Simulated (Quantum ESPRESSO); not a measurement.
## ZrO2 (Cubic zirconia): pressure against volume, fitted and tested on a withheld row

The database entry behind the starting cell differs from later determinations by our own check (about 0.5 % short), so it need not match the best structure at ambient conditions.

System: ZrO2 (Cubic zirconia), 1 Zr and 2 O in the cell, space group Fm-3m. From the study “ZrO2 (Cubic zirconia): from Born charge to LO-TO splitting”.

Method: DFT PBE, scalar-relativistic, plane waves, GBRV ultrasoft pseudopotentials (Quantum ESPRESSO 7.5). Settings shared by all rows: cutoff 55 Ry, 8×8×8 k-mesh, fixed occupations, SCF threshold 1.00e-12 Ry.

Each row is one run; the cell is scaled evenly and the fractional positions agree within 0.0002.

The table, with one value held back (times on 4 MPI ranks of Arm Neoverse V2, shared host):

| volume (Å³/atom) | pressure (GPa) | time |
| --- | --- | --- |
| 10.494 | 16.46 | 5.6 s |
| 10.829 | 7.49 | 5.3 s |
| 11.164 | ? | 6.6 s |
| 11.499 | -6.73 | 7.9 s |
| 11.833 | -12.34 | 7.8 s |

Q: Choose a law, fit it, and give the withheld pressure (volume = 11.164 Å³/atom).

**Law.** The bulk modulus is B = −dP/d ln V, and it changes with volume, so the pressure is fitted as a parabola in u = ln(V/11.164). In symbols, P = c0 + c1 u + c2 u², with pressure in GPa.

**Fit.** Least squares on 4 rows gives c0 = -0.17772, c1 = -237.669 and c2 = 498.807.

| volume (Å³/atom) | u | computed | fit | computed − fit |
| --- | --- | --- | --- | --- |
| 10.494 | -0.061891 | 16.46 | 16.442 | 0.018 |
| 10.829 | -0.030467 | 7.49 | 7.526 | -0.036 |
| 11.499 | 0.029566 | -6.73 | -6.769 | 0.039 |
| 11.833 | 0.058198 | -12.34 | -12.320 | -0.020 |

At V = 11.164, where u = 0, the slope gives B = −dP/d ln V = 238 GPa. The fit crosses zero pressure at u = -7.5e-4, V = 11.16 Å³/atom.

**Prediction.** At volume = 11.164 Å³/atom, u = 0, so the law predicts -0.178 GPa. The computed value is -0.18 GPa, within one unit of its last digit of the prediction. The row lies between fitted rows, so this is an interpolation.

[Hosts, paths, dates, database ids (printed as entryN), source tags and the programs' standing remarks are cut or masked in the printed files.]
